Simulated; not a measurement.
**Dielectric function and optical constants of Sn**

Aim: the dielectric function of Sn, and the optical constants that follow from it. The cell comes from an older database entry, whose edges can differ from later determinations, mostly by under a per cent.

Program: an electronic-structure code. Level of theory: DFT, PBE, plane-wave PAW, default files, scalar-relativistic, independent-particle optical response without local fields. Results are calculated unless marked as measured.

The database entry behind the starting cell differs from later determinations by our own check (about 0.15 % long, nanocrystals), so it need not match the best structure at ambient conditions.

**1. The structure**

The structure is tetragonal, space group I4_1/amd (No. 141). The conventional cell has a = 5.839 Å, b = 5.839 Å, c = 3.188 Å, α = 90.00°, β = 90.00°, γ = 90.00°. Nearest to Sn lie 6 Sn at 3.03 to 3.19 Å.

**2. Ground state and bands**

The self-consistent density comes first; it also tells whether there is a gap, which decides the occupations and the need for a Drude term.

This step: DFT, PBE, plane-wave PAW, default files, scalar-relativistic, ground state.

The input, input.yaml:

```yaml
crystal:
  lattice:
    - [-2.919644075, 2.919644075, 1.5938]
    - [2.919644075, -2.919644075, 1.5938]
    - [2.919644075, 2.919644075, -1.5938]
  atoms:
    - { symbol: Sn, position: [0.75, 0.25, 0.5] }
    - { symbol: Sn, position: [0.0, 0.0, 0.0] }
kpoints:
  mp_grid: { grid: [8, 8, 8] }
  band_path:
    path:
      - [[0.0, 0.0, 0.0], [0.0, 0.0, 0.5], [-0.5, 0.5, 0.5], [0.0, 0.0, 0.0], [0.32449855, 0.32449855, -0.32449855], [0.25, 0.25, 0.25], [0.0, 0.5, 0.0], [-0.32449855, 0.67550145, 0.32449855], [-0.5, 0.5, 0.5]]
      - [[0.0, 0.0, 0.5], [0.25, 0.25, 0.25]]
    npoints: 6
scf:
  occupations: { method: fermi_dirac, width: 0.05 }
  n_extra_bands: 6
hamiltonian:
  xc: pbe
  pseudopotentials: { kind: paw }
output:
  forces: true
  stress: true
  populations: true
  write_bands: true
  write_density: true
  write_potential: true
  elf: true
  volumetric_format: npy
```

The run is started by

```console
$ dft run input.yaml --threads 4 --pin off --max-ram 8192MiB --backend cpu --events-out ev --progress --plain --runs-dir out
```

Numbers of over 12 decimals in the logs are rounded to 6 here.

Output:

```text
scf.n_extra_bands = 6 over 14 filled bands (N_el = 28.0): the run solves 20 bands
Engine: dft, x86_64-unknown-linux-gnu
Pseudopotentials: kind: paw
Pseudopotential: Sn, paw, valence charge 14, recommended cutoff 420 eV (normal), Sn.paw
Functional definition: PBE
  parameter kappa = 0.804
  parameter beta = 0.066725
  exchange = pbe_x(kappa = kappa, mu = beta*pi^2/3)
  correlation = pbe_c(beta = beta)
Crystal: 2 atoms, lattice volume = 54.344 Å³
Basis set: ecut = 420 eV, 1093 PW (Γ), exchange–correlation on 60×60×60 points (8 copies of the dense FFT grid, shifted against one another)
Bands: 20, of which v1, the nominal top of the filled ones, is band 14 counted from 1 (13 counted from 0)
Symmetry: 16 space group operations
Space group: I41/amd (ITA 141), of the structure as read, at distance tolerance 3.8e-5 Å
k-points: 59 of 512
Non-local potential: Sn, projectors of the file, l = 0: 2, l = 1: 2, l = 2: 2, l = 3: 2
PAW form: soft (Blöchl's): semilocal exchange-correlation on the pseudo side does not see the compensation charge
PAW one-centre angular grid: Sn, 590 points (default); XC on 64 Gauss nodes
Initial density: superposition of atomic densities (neutral atoms: chi_scale 0, normalization atom), corrected by the library's trained network
Initial wavefunctions: pseudopotential atomic-orbital guess
Functional: x = pbe(κ = 0.804, μ = 0.219515), c = pbe(β = 0.066725)
SCF iter   1: F=—  HF=-12048.315896 eV  |F-HF|=—  |Δ(HF+E_count)|=         —  Δρ=1.20e-3  dr2=6.07e-4  ethr=1.77e-3  ⟨swp⟩=6.5  Hψ=6264  notcnv=0  defer=6
preconditioner: auto → Kerker (q_TF=auto, 2.443 Å⁻¹)  [metal: Δε(μ)=0.016 eV  Ē_g=21.866 eV  σ=0.050 eV  W_gap=0.08  n_scr=16 (ndim 8)  ℏωp=26.7 eV  f_vac=0.000  D(μ)=1.13/eV (n_scr^D=4)]
SCF iter   2: F=—  HF=-12048.314903 eV  |F-HF|=—  |Δ(HF+E_count)|=   9.93e-4  Δρ=7.45e-4  dr2=2.88e-4  ethr=2.17e-6  ⟨swp⟩=2.0  Hψ=2426  notcnv=0  defer=11
SCF iter   3: F=—  HF=-12048.314867 eV  |F-HF|=—  |Δ(HF+E_count)|=   3.57e-5  Δρ=3.89e-4  dr2=8.45e-5  ethr=1.03e-6  ⟨swp⟩=2.0  Hψ=1941  notcnv=0  defer=11
SCF iter   4: F=—  HF=-12048.314871 eV  |F-HF|=—  |Δ(HF+E_count)|=   4.11e-6  Δρ=1.73e-4  dr2=1.33e-5  ethr=3.02e-7  ⟨swp⟩=2.9  Hψ=1935  notcnv=0  defer=11
SCF iter   5: F=—  HF=-12048.314872 eV  |F-HF|=—  |Δ(HF+E_count)|=   1.17e-6  Δρ=1.00e-4  dr2=3.17e-6  ethr=4.76e-8  ⟨swp⟩=2.0  Hψ=1316  notcnv=0  defer=11
SCF iter   6: F=—  HF=-12048.314871 eV  |F-HF|=—  |Δ(HF+E_count)|=   1.77e-6  Δρ=3.11e-5  dr2=3.25e-7  ethr=1.13e-8  ⟨swp⟩=2.0  Hψ=1705  notcnv=0  defer=11
SCF iter   7: F=-12048.314870 eV  HF=-12048.314870 eV  |F-HF|=2.56e-8  |Δ(HF+E_count)|=   2.08e-7  Δρ=7.82e-6  dr2=1.94e-8  ethr=3.57e-10  ⟨swp⟩=11.6  Hψ=8749  notcnv=0
SCF 1 converged in 7 iterations: F = -12048.314870 eV  dr2 = 1.94e-8
  greatest PAW one-centre occupation: 0.991 electrons in one spin orbital (limit 2), on the Sn atom at site 1 (counted from 0), in its partial waves of l = 2
NSCF: frozen V_eff on 56 k-points
SCF converged after 7 iterations
Free energy (F): -12048.314870 eV
Harris-Foulkes:  -12048.314870 eV  (|F-HF|=2.56e-8)
Internal energy: -12048.305219 eV  (E = F + TS)
E sigma→0 (E₀):  -12048.310045 eV
Entropy (-TS):   -0.009651 eV (-4.826 meV/atom)
Fermi energy:    10.702156 eV
--- Per-component energies (eV) ---
  E_band       = -164.489357
  E_kinetic    = 373.529521
  E_local      = -1701.430504  (includes V_loc(G=0)·N_el)
  E_nonlocal   = -64.709407
  E_hartree    = 1065.403863
  E_xc         = -765.345517
  E_vxc        = -192.400089  (∫ρ·V_xc dr)
  E_paw        = -8272.463702  (= ΣΔE_a)
  E_vpaw       = -710.278288  (= ΣTr[D̂ρ^β])
  E_aug_tail   = -0.000001  (compensation charges beyond the density's cutoff)
  E_ewald      = -2683.289471
  E_smearing   = -0.009651  (= −TS)
  E_closure    = 0.000000  (closes the sum)
  Σ components = -12048.314870   (vs F -12048.314870, Δ=0.00e0)
--- Forces (eV/Å), atoms counted from 1 ---
  atom   1  Sn     0.00000000    -0.00000000     0.00000000
  atom   2  Sn    -0.00000000    -0.00000000    -0.00000000
  max |Σ_I F_I| component: 1.04e-17 eV/Å
--- Stress (GPa, compression-positive) ---
        1.945293       0.000000       0.000000
        0.000000       1.945293      -0.000000
        0.000000      -0.000000       3.293854
  P = ⅓ Tr σ = 2.3948 GPa (23.948 kbar)
--- Band table (eV; the first three rows and the last of 59) ---
  k-point 0: bands = [... 10 lower, -0.3998, 7.1120, 8.7550, 8.7550, 13.7032, 16.9636, 16.9636, 17.5331, ... 2 higher]
  k-point 1: bands = [... 10 lower, -0.2588, 6.0801, 8.9226, 9.5211, 14.3551, 15.8460, 16.2298, 17.4440, ... 2 higher]
  k-point 2: bands = [... 10 lower, 0.1638, 4.5287, 9.4193, 10.4515, 14.2229, 14.8557, 16.1304, 17.0733, ... 2 higher]
  k-point 58: bands = [... 10 lower, 3.1887, 3.1887, 5.9223, 5.9223, 15.7236, 15.7236, 20.1358, 20.1358, ... 2 higher]
--- Löwdin populations: 2 sites ---
  site symbol       q [e]
     0     Sn     13.9702
     1     Sn     13.9702
  spilling = 0.002127 (of n_electrons = 28.000000)
```

Elapsed: 6.9 s, on 4 threads of Intel Xeon Platinum 8488C (Sapphire Rapids), shared host; peak memory 0.51 GiB; 5 s of CPU time.

This step gave:

```
free energy         : -12048.3149 eV
Fermi energy        : 10.70 eV
electrons           : 28
symmetry operations : 16
pressure            : 2.395 GPa
volume              : 54.34 Å³
gap on the path     : 0 eV
```

There are states at the Fermi level within the smearing, so the occupations stay smeared and the carriers get a Drude term. The cell is left with a pressure of 2.4 GPa, as it stands unrelaxed at this level.

Electronic bands along the path, in eV, zero at the Fermi level; # counts the bands kept:

```tsv
point	#1	#2	#3	#4	#5	#6	#7	#8
Γ	-11.10	-3.59	-1.95	-1.95	3.00	6.26	6.26	6.83
halfway	-10.54	-6.17	-1.28	-0.25	3.52	4.15	5.43	6.37
X	-8.86	-8.86	0.62	0.62	1.62	1.62	6.01	6.01
halfway	-8.35	-8.35	-2.80	-2.80	5.26	5.26	6.17	6.17
M	-7.51	-7.51	-4.78	-4.78	5.02	5.02	9.43	9.43
halfway	-9.98	-6.40	-3.71	0.00	3.27	5.82	5.86	6.71
Γ	-11.10	-3.59	-1.95	-1.95	3.00	6.26	6.26	6.83
halfway	-9.50	-2.33	-0.76	-0.76	0.17	0.32	3.53	3.53
Z	-6.47	-5.55	-3.02	-2.91	-2.91	3.13	5.59	5.59
halfway	-6.58	-5.60	-3.93	-0.96	-0.04	0.49	4.83	4.91
P	-5.96	-5.96	-3.51	-3.51	3.60	3.60	3.98	3.98
halfway	-6.66	-5.37	-3.51	-2.45	0.94	3.14	3.44	4.48
N	-6.91	-5.38	-2.29	-1.67	-1.13	2.27	2.88	4.71
halfway	-6.70	-5.26	-3.44	-1.93	-0.51	0.84	3.59	5.66
Z1	-6.47	-5.55	-3.02	-2.91	-2.91	3.13	5.59	5.59
halfway	-7.21	-6.99	-4.29	-4.29	0.43	6.80	8.65	8.65
M	-7.51	-7.51	-4.78	-4.78	5.02	5.02	9.43	9.43
jump to X	-8.86	-8.86	0.62	0.62	1.62	1.62	6.01	6.01
halfway	-7.93	-7.93	0.01	0.01	2.33	2.33	2.51	2.51
P	-5.96	-5.96	-3.51	-3.51	3.60	3.60	3.98	3.98
```

The electronic bands as a text plot (rows in eV, shown from -8.0 to 6.8 only; labels by their first letter):

```
    6.5 | ***           *****             ****       *  *       *
    5.9 |*  ******    ***    **      *           ** * *
    5.3 | **     *******     ***  *   **        *  *     *
    4.6 | *              ***    **      *** * **     *    *
    4.0 | **    *                  **      ***                  *
    3.4 |* **           * ** *****   *     ***    * *   *  **  **
    2.8 |      *            *  *  *       * * ** *           **
    2.2 |   **           *            *      * **  *       ***
    1.6 |    **                          *                *
    0.9 |    *           *         **  *         **       ***
    0.3 |   * *                 **      *     *        *     *
   -0.3 |  * * *        *         *     *        **
   -0.9 | * *             **    ***     *      **     *
   -1.5 |***    *            ***   **  *       ***            *
   -2.1 |*            **  ***   ***   *  *    *   ** *
   -2.8 |        *       *     *  *  *    *  * **  **          *
   -3.4 |                   ***    ** *    ** *  *** *          *
   -4.0 |*        *  ****          **  **** **        **
   -4.6 |          ***    **                            **
   -5.2 | *              *            **     *******
   -5.8 |                            *  *****       **          *
   -6.5 |  *            *            ****** **    *****        *
   -7.1 |   *         **           **         ****    **      *
   -7.7 |          ***                                  **   *
         Γ    X     M       Γ        Z     P   N    Z   M|X     P
```

Electrostatic potential energy in the ac plane of the conventional cell at fractional y = 0.000, with atoms of Sn within 0.2 Å of it. With pseudopotentials it is smooth inside the atoms' cores, unlike the true potential.

Ten even steps from '_' (-6 eV) to '@' (45 eV), each cell a mean:
```
%%--__::::..__::==____::::____##
..__..::::__..%%@@++__::--::____
....::--::____##%%--__::----::..
----------::____..__..::--------
::::--------::......::--------::
____::--------------------::..__
==____::------::::::------..__::
@@++__::--::..______::--::__..%%
```

Valence density in the ac plane of the conventional cell at fractional y = 0.000, with atoms of Sn within 0.2 Å of it. It is the smooth field of the valence electrons, not physical close to the nuclei.

Ten even steps from '0' (0 e/Å³) to '9' (13 e/Å³), each cell a mean:
```
7300000231000015
1000002794000001
0000001573000000
0000000110000000
0000000000000000
0000000000000000
3100000000000002
9400000000000027
```

**3. Spectrum**

With the density converged, the vertical transitions are summed over the zone.

This step: DFT, PBE, plane-wave PAW, default files, scalar-relativistic, independent-particle optical response without local fields.

input.yaml, the sections that differ from step 2:

```yaml
kpoints:
  mp_grid: { grid: [10, 10, 10] }
scf:
  occupations: { method: fermi_dirac, width: 0.05 }
output:
  optics:
    e_range: [0, 20]
    de: 0.05
    sigma: 0.15
    drude_damping: 0.03
    nscf_kmesh: { grid: [12, 12, 12] }
    bands: { spectra_wanted_up_to: 20 }
# crystal, hamiltonian: as in step 2
```

Output:

```text
[...]
Crystal: 2 atoms, lattice volume = 54.344 Å³
Basis set: ecut = 420 eV, 1093 PW (Γ)
Bands: 18, of which v1, the nominal top of the filled ones, is band 14 counted from 1 (13 counted from 0)
Symmetry: 16 space group operations
[...]
k-points: 102 of 1000
[...]
SCF iter   1: F=—  HF=-12048.328534 eV  |F-HF|=—  |Δ(HF+E_count)|=         —  Δρ=1.06e-3  dr2=3.43e-4  ethr=1.77e-3  ⟨swp⟩=6.1  Hψ=9407  notcnv=0
[...]
SCF iter   9: F=-12048.327558 eV  HF=-12048.327558 eV  |F-HF|=3.64e-12  |Δ(HF+E_count)|=  6.91e-11  Δρ=2.64e-8  dr2=3.21e-13  ethr=1.00e-12  ⟨swp⟩=2.0  Hψ=5571  notcnv=0
SCF 1 converged in 9 iterations: F = -12048.327558 eV  dr2 = 3.21e-13
[...]
NSCF: frozen V_eff on 163 k-points
output.optics: what the bands over the 46 summed would add to eps1, eps2 and the energy-loss function is held between a lower and an upper bound (7 Lanczos steps). eps1, eps2 and their loss function (loss_summed_bands) are given on every row as the summed bands alone make them. Along an axis, on a row where the two bounds hold the loss function to about 1 % of the greater of itself and 0.5 % of |1/eps|, its cell (loss_completed) is given, with the completed eps1 and eps2 that it is formed of (a cell that is left empty reads nan in the table and null in the record). The two bounds hold it so along every axis on all 400 rows up to 20.000 eV. [rest of the remark cut]
SCF converged after 9 iterations
Free energy (F): -12048.327558 eV
[...]
Internal energy: -12048.319965 eV  (E = F + TS)
E sigma→0 (E₀):  -12048.323762 eV
Entropy (-TS):   -0.007593 eV (-3.797 meV/atom)
Fermi energy:    10.755557 eV
[...]
--- Band table (eV; the first three rows and the last of 102) ---
  k-point 0: bands = [... 10 lower, -0.3987, 7.1116, 8.7572, 8.7572, 13.7057, 16.9655, 16.9655, 17.5331]
  k-point 1: bands = [... 10 lower, -0.3085, 6.3749, 8.8646, 9.3206, 14.1261, 16.1547, 16.4667, 17.5064]
  k-point 2: bands = [... 10 lower, -0.0380, 5.1498, 9.1841, 10.0977, 14.8776, 15.3141, 15.4234, 17.2222]
  k-point 101: bands = [... 10 lower, 3.1893, 3.1893, 5.9245, 5.9245, 15.7234, 15.7234, 20.1373, 20.1373]
```

The job ended after 29 s (4 threads; peak memory 1.6 GiB; 1.9 min of CPU time).

Numbers from this step:

- main peak of the optical conductivity above 1 eV, first axis: 1.137 eV
- centre of weight of the strongest loss peak in the window: 13.39 eV
- Drude plasma energy, first axis: 9.341 eV
- bands summed: 46
- spectra valid up to: 29.43 eV
- program's estimate of the k-sum error in Im epsilon: 0.39 %
- electrons in the f-sum: 20.90

The Im ε has structure finer than the step of the table below, so its rows give means over 0.5 eV, whole bins alone (the curve runs from 0.3 to 20 eV). Peaks (eV: height): E ∥ x or y 1.10: 87.8; E ∥ z 1.00: 82.4.

The Im ε by photon energy; means over each step:

```tsv
photon energy (eV)	E ∥ x or y	E ∥ z
1.0	73.7	69.2
1.5	42.6	49.8
2.0	15.5	27.7
2.5	6.41	13.2
3.0	4.34	11.0
3.5	7.32	12.0
4.0	5.70	5.86
4.5	5.36	3.90
5.0	4.42	2.69
5.5	2.90	1.93
6.0	1.96	1.37
6.5	1.41	1.01
7.0	1.06	0.807
7.5	0.852	0.690
8.0	0.724	0.610
8.5	0.661	0.558
9.0	0.602	0.503
9.5	0.533	0.465
10.0	0.464	0.419
10.5	0.384	0.383
11.0	0.302	0.354
11.5	0.258	0.319
12.0	0.226	0.283
12.5	0.198	0.241
13.0	0.185	0.206
13.5	0.162	0.172
14.0	0.147	0.141
14.5	0.122	0.117
15.0	0.101	0.0972
15.5	0.0864	0.0840
16.0	0.0762	0.0727
16.5	0.0720	0.0653
17.0	0.0733	0.0597
17.5	0.0606	0.0549
18.0	0.0554	0.0511
18.5	0.0569	0.0508
19.0	0.0486	0.0495
19.5	0.0475	0.0501
```

The Re ε by photon energy:

```tsv
photon energy (eV)	E ∥ x or y	E ∥ z
0.5	-296	-227
1.0	-47.8	-28.0
1.5	-61.6	-44.4
2.0	-39.2	-32.4
2.5	-23.3	-23.2
3.0	-12.7	-11.5
3.5	-8.48	-15.1
4.0	-8.60	-12.2
4.5	-6.69	-9.58
5.0	-6.94	-7.56
5.5	-6.09	-6.13
6.0	-5.01	-4.92
6.5	-4.07	-3.94
7.0	-3.29	-3.14
7.5	-2.65	-2.53
8.0	-2.13	-2.04
8.5	-1.75	-1.67
9.0	-1.44	-1.35
9.5	-1.20	-1.09
10.0	-1.00	-0.887
10.5	-0.819	-0.689
11.0	-0.635	-0.540
11.5	-0.453	-0.401
12.0	-0.306	-0.291
12.5	-0.174	-0.178
13.0	-0.0604	-0.0756
13.5	0.0350	0.0204
14.0	0.125	0.114
14.5	0.201	0.200
15.0	0.284	0.285
15.5	0.360	0.363
16.0	0.432	0.433
16.5	0.500	0.499
17.0	0.556	0.560
17.5	0.600	0.617
18.0	0.664	0.672
18.5	0.707	0.725
19.0	0.759	0.774
19.5	0.810	0.826
20.0	0.863	0.879
```

Refractive index n and extinction k against photon energy:

```tsv
photon energy (eV)	n, E ∥ x or y	k, E ∥ x or y	n, E ∥ z	k, E ∥ z
1	4.91	8.48	5.43	7.58
2	1.16	6.37	2.30	6.14
3	0.565	3.61	1.45	3.69
4	0.908	3.07	0.801	3.59
5	0.794	2.75	0.479	2.79
6	0.425	2.28	0.303	2.24
7	0.285	1.84	0.225	1.79
8	0.242	1.48	0.210	1.44
9	0.246	1.23	0.213	1.18
10	0.225	1.03	0.216	0.966
11	0.183	0.818	0.230	0.770
12	0.193	0.586	0.239	0.590
13	0.259	0.357	0.268	0.384
14	0.399	0.186	0.385	0.184
15	0.541	0.0936	0.541	0.0897
16	0.660	0.0576	0.661	0.0549
17	0.747	0.0494	0.750	0.0398
18	0.816	0.0335	0.820	0.0310
19	0.872	0.0277	0.880	0.0280
20	0.929	0.0241	0.938	0.0280
```

Reflectivity at normal incidence against photon energy; read off at these points:

```tsv
photon energy (eV)	E ∥ x or y (%)	E ∥ z (%)
1.0	81.6	78.0
2.0	89.8	81.1
2.4	90.4	83.1
3.0	85.4	70.4
4.0	72.2	80.1
5.0	70.6	80.8
6.0	76.4	81.9
6.8	77.3	81.4
7.0	77.3	80.8
8.0	74.0	76.3
9.0	67.7	70.3
10.0	64.7	64.1
11.0	64.6	56.3
12.0	56.3	49.2
13.0	39.5	38.9
14.0	19.9	21.1
15.0	9.18	9.16
16.0	4.31	4.28
17.0	2.17	2.10
18.0	1.06	1.00
19.0	0.491	0.426
20.0	0.150	0.123
```

Values under 1 per cm are given as 1. Absorption coefficient against photon energy:

```tsv
photon energy (eV)	E ∥ x or y (1/cm)	E ∥ z (1/cm)
0.5	8.8e5	7.7e5
1.0	8.6e5	7.7e5
1.5	1.2e6	1.1e6
2.0	1.3e6	1.2e6
2.5	1.2e6	1.3e6
3.0	1.1e6	1.1e6
3.5	1.1e6	1.5e6
4.0	1.2e6	1.5e6
4.5	1.3e6	1.4e6
5.0	1.4e6	1.4e6
5.5	1.4e6	1.4e6
6.0	1.4e6	1.4e6
6.5	1.3e6	1.3e6
7.0	1.3e6	1.3e6
7.5	1.3e6	1.2e6
8.0	1.2e6	1.2e6
8.5	1.2e6	1.1e6
9.0	1.1e6	1.1e6
9.5	1.1e6	1.0e6
10.0	1.0e6	9.8e5
10.5	9.9e5	9.1e5
11.0	9.1e5	8.6e5
11.5	8.1e5	7.9e5
12.0	7.1e5	7.2e5
12.5	5.9e5	6.2e5
13.0	4.7e5	5.1e5
13.5	3.5e5	3.8e5
14.0	2.6e5	2.6e5
14.5	1.9e5	1.9e5
15.0	1.4e5	1.4e5
15.5	1.1e5	1.1e5
16.0	93462	89037
16.5	84509	77020
17.0	85118	68583
17.5	67000	61796
18.0	61128	56628
18.5	64416	56355
19.0	53311	53963
19.5	52869	54563
20.0	48754	56677
```

From ε follow the optical constants at some laser and lamp lines:

```tsv
wavelength (nm)	n xy	k xy	R (%) xy	1/α xy	n z	k z	R (%) z	1/α z
800	2.26	7.999	87.9	8.0 nm	3.05	7.221	82.2	8.8 nm
532	0.76	5.328	90.4	7.9 nm	1.53	5.436	83.0	7.8 nm
450	0.53	4.211	89.5	8.5 nm	1.12	4.238	80.1	8.5 nm
365	1.20	3.035	65.8	9.6 nm	1.76	4.043	70.6	7.2 nm
308	0.90	3.042	72.1	8.1 nm	0.79	3.560	80.1	6.9 nm
248	0.79	2.752	70.6	7.2 nm	0.48	2.791	80.8	7.1 nm
193	0.35	2.080	77.0	7.4 nm	0.26	2.035	82.0	7.5 nm
```

In reflection the computed colour is near white: x = 0.313, y = 0.332, luminous reflectivity 88 %.

**4. Summary of results**

| Item | Value |
| --- | --- |
| gap on the path | 0 eV |
| main peak of the optical conductivity above 1 eV, first axis | 1.14 eV |
| Drude plasma energy, first axis | 9.34 eV |
| centre of weight of the strongest loss peak in the window, first axis | 13.4 eV |

At this level (PBE, independent particles) Sn is a metal with a Drude plasma energy of 9.3 eV along x, 9.3 eV along y and 8.5 eV along z; it reflects 90 % at 550 nm for E ∥ x. Along x the bare Drude plasma energy is 9.3 eV; Re ε first rises through zero at 13.32 eV, higher, since interband strength adds to the carriers'. The strongest loss structure up to 20 eV has its centre of weight at 13.4 eV; a free-electron gas of the 20.9 electrons in the f-sum would put its plasmon at 23.0 eV. In reflection the computed colour is near white: x = 0.313, y = 0.332, luminous reflectivity 88 %. In the base run ε includes the program's bounded estimate of what the bands above those summed add. The carriers' damping of 0.03 eV is typed, not computed; at 0.8 eV the carriers give 10 % of Im ε along the first axis; the rest comes from the sum over bands, which at low energy also holds close bands and the noise of the mesh. Spin-orbit coupling is left out although heavy atoms are present. The Fermi-Dirac width of 0.05 eV acts as an electron temperature of 580 K in the carriers' term.

[Logs are printed without paths, hosts, clocks, repeated set-up lines and the standing remarks that a program may print on its own settings, such as how far it seeks lower states.]

[Hosts, paths, dates, database ids (printed as entryN), source tags and the programs' standing remarks are cut or masked in the printed files.]
